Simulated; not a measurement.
Entries from a set of simulations; values are calculated unless marked as measured.

**Structural relaxation of bare CsH nanowire along [001] (96 atoms)**

The cell holds 96 atoms: 48 Cs and 48 H. Cell: a = 21.564 Å, b = 21.564 Å, c = 19.128 Å, α = 90.0°, β = 90.0°, γ = 90.0°. It derives from CsH (rock-salt). square section of size parameter 5.53 A cut from rock-salt CsH (a = 6.376 A) along [001], 3 periods, 12 A of vacuum, displaced by a Gaussian of 0.02 A; then relaxed. Vacuum lies along a and b. The structure's axis is c.

- method: Kohn-Sham DFT, LDA, PAW (set soft_2), plane waves
- program: unnamed code
- settings of one run: cutoff 420 eV, 1×1×1 k-mesh, Gaussian occupations, smearing width 0.05 eV
- cost: 3 runs, 4.8 min in all on 8 threads of Arm Neoverse V1, shared host (the runs of this entry)
- notes: The database entry behind the starting cell differs from later determinations by our own check (0.1 to 0.3 % short, probably kX units). One k-point samples the zone, so gaps and level spacings can miss the band edges. The program’s warnings: xc potential rough in thin density. Only the Γ point is sampled, in a cell whose periodic width is 19 Å. The levels lack spin–orbit coupling, which is large for the heavy elements here.
- energy change in the relaxation: -21.78 meV/atom
- r.m.s. displacement: 0.329 Å
- largest displacement: 0.59 Å
- free energy per atom: -2760.3593 eV/atom
- r.m.s. force component: 0.0106 eV/Å
- spacing of highest filled and lowest empty level: 2.39 eV
- wall time of the 3 DFT runs: 4.8 min

Relaxation lowers the energy by 21.8 meV/atom and moves atoms by 0.33 Å r.m.s.; the r.m.s. force component goes from 0.078 to 0.011 eV/Å, and the gap from 2.50 to 2.39 eV. By the final cutoffs no bond was broken or made. First to last step the energy falls by 2.091 eV; the largest move, 0.59 Å, is that of H23, with 3 other atoms within 2 % of it.

[Hosts, paths, dates, database ids (printed as entryN), source tags and the programs' standing remarks are cut or masked in the printed files.]
